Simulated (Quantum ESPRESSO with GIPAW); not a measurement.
# Working through the 17O shielding tensor of ZrO2

A GIPAW calculation (PBEsol, plane-wave PAW, Quantum ESPRESSO with GIPAW in a patched development version; no macroscopic shape term) gives this shielding tensor, in ppm and Cartesian axes, for one O site of ZrO2 (atom 3; bound to Zr3; site symmetry m2m):

```
   -201.12     -136.80        0.00
   -136.80     -201.12        0.00
      0.00        0.00     -193.27
```

The cell is the P4_2/mnm form of a database entry, static and at 0 K.

**Task.** Find the isotropic shielding, the principal values, span and skew, and the reduced anisotropy and asymmetry.

1. The isotropic value is a third of the trace: (-201.12 − 201.12 − 193.27) / 3 = -198.5 ppm.

2. Line positions depend to first order on the symmetric part alone, (σ + σᵀ)/2, which here differs from the tensor by rounding at most. Less the isotropic value it is

```
     -2.62     -136.80        0.00
   -136.80       -2.62        0.00
      0.00        0.00        5.23
```

3. For this traceless matrix D, let p = tr(D²)/6 = 6245 and q = det(D)/2 = -48951. With φ = arccos(q / p^(3/2)) / 3 = 31.90°, the eigenvalues are 2√p cos(φ + 120°·m): 134.2, 5.2 and -139.4. So σ11 = -337.9, σ22 = -193.3 and σ33 = -64.3 ppm.

4. Span Ω = σ33 − σ11 = 273.6 ppm. Skew κ = 3(σ_iso − σ22)/Ω = -0.06.

5. In the Haeberlen order, zz is the value farthest from σ_iso (-337.9), yy the nearest (-193.3). The reduced anisotropy is σ_zz − σ_iso = -139.4 ppm and η = (σ_yy − σ_xx)/(σ_zz − σ_iso) = 0.92.

6. From the shielding alone, a static powder pattern of a rigid site is 273.6 ppm wide, with its peak 128.9 ppm from the most shielded edge; the quadrupolar coupling of this nucleus reshapes it and can swamp it.

Wall times in the study that this comes from, which may hold more runs than are used here (PBEsol, ZrO2, 6 atoms, k-mesh 4×4×6, cutoff 55 Ry), all on 4 MPI ranks of Arm Neoverse V1, shared host:

| program | run | wall time |
| --- | --- | --- |
| Quantum ESPRESSO's pw.x | SCF | 46 s |
| Quantum ESPRESSO's gipaw.x | NMR shieldings | 2.6 min |

Each time is that of one step. Some steps read the files of earlier runs, which need not all be listed here.

[Banner, clock, file and message-heading lines were taken out of the pw.x and gipaw.x logs.]

[Logs are printed without paths, hosts, clocks, repeated set-up lines and the standing remarks that a program may print on its own settings, such as how far it seeks lower states.]

[Hosts, paths, dates, database ids (printed as entryN), source tags and the programs' standing remarks are cut or masked in the printed files.]

[This study's Quantum ESPRESSO runs used a patched development version (8.0dev).]
